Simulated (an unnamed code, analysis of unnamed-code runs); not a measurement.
Records of electronic-structure calculations.

## RbIO3 (R3m), nudged elastic band: V_O hop (3.2 Å) (q = +2)

The cell holds 39 atoms: 8 Rb, 8 I and 23 O. Its edges and angles: a = 8.964 Å, b = 8.964 Å, c = 8.964 Å, α = 89.5°, β = 89.5°, γ = 89.5°. It derives from RbIO3 (space group R3m). Nearest the centre at fractional (0.519, 0.410, 0.658): O38 at 1.72 Å, I36 at 1.80 Å, O20 at 2.59 Å, Rb26 at 2.81 Å, O39 at 2.83 Å, Rb6 at 3.00 Å, O23 at 3.48 Å, O37 at 3.55 Å. The cell carries charge +2.

- method: plane-wave PAW DFT, PBEsol; relaxation of all atoms of a defect supercell at fixed charge in a uniform background (and 3 further levels or steps)
- program: the unnamed code and analysis of the unnamed code runs 0.2.0
- settings of one run: cutoff 420 eV, 1×1×1 k-mesh, hop length ideal 3.19717 Å
- cost: 6 runs, 13 min in all on 4 threads of Arm Neoverse V2, shared host (the runs of this entry)
- notes: The cell carries charge +2 in a uniform background. One k-point samples the zone, so gaps and level spacings can miss the band edges. In at least one step between neighbouring images a covalent bond changes partner or an atom goes far. The images sample such a step coarsely, so the top may lie higher. Limits: one k-point off the zone centre stands for the whole zone; periodic copies of the defect are only 9.0 Å apart; spin–orbit coupling, which can matter with heavy atoms, is left out.
- barrier forward: 0.91 eV (in doubt, see below)
- barrier backward: 0.91 eV
- end less start: 0.00 eV
- hop length: 3.19 Å
- band iterations, as the log counts them: 20
- barrier from single points, PBEsol, denser k-mesh: 0.91 eV (in doubt, see below)

The top of the band lies 0.91 eV above the start and 0.91 eV above the end. The path has 2 maxima, and only the highest was climbed.

## Migration in RbIO3 (R3m): V_O hop (3.2 Å), charge 0

The cell holds 39 atoms: 8 Rb, 8 I and 23 O. Its edges and angles: a = 8.964 Å, b = 8.964 Å, c = 8.964 Å, α = 89.5°, β = 89.5°, γ = 89.5°. It derives from RbIO3 (space group R3m). Nearest the centre at fractional (0.519, 0.410, 0.658): O38 at 1.38 Å, I36 at 1.48 Å, O20 at 2.40 Å, Rb26 at 2.80 Å, Rb6 at 2.93 Å, O39 at 2.96 Å, I31 at 3.06 Å, O33 at 3.16 Å.

| Property | Result |
| --- | --- |
| method | plane-wave PAW DFT, PBEsol; relaxation of all atoms of a defect supercell (and 3 further levels or steps) |
| program | unnamed code and analysis of the unnamed code runs 0.2.0 |
| settings of one run | cutoff 420 eV, 1×1×1 k-mesh, hop length ideal 3.19717 Å |
| cost | 6 runs, 14 min in all on 4 threads of Arm Neoverse V2, shared host (the runs of this entry) |
| notes | One k-point samples the zone, so gaps and level spacings can miss the band edges. Keep in mind: one k-point off the zone centre stands for the whole zone; periodic copies of the defect are only 9.0 Å apart; spin–orbit coupling, which can matter with heavy atoms, is left out. |
| barrier forward | 0.75 eV (in doubt, see below) |
| barrier backward | 0.75 eV |
| end less start | 0.00 eV |
| hop length | 2.93 Å |
| band iterations, as the log counts them | 27 |
| barrier from single points, PBEsol, denser k-mesh | 0.76 eV (in doubt, see below) |

The top of the band lies 0.75 eV above the start and 0.75 eV above the end. In at least one step between neighbouring images a covalent bond changes partner or an atom goes far. The images sample such a step coarsely, so the top may lie higher.

[Hosts, paths, dates, database ids (printed as entryN), source tags and the programs' standing remarks are cut or masked in the printed files.]
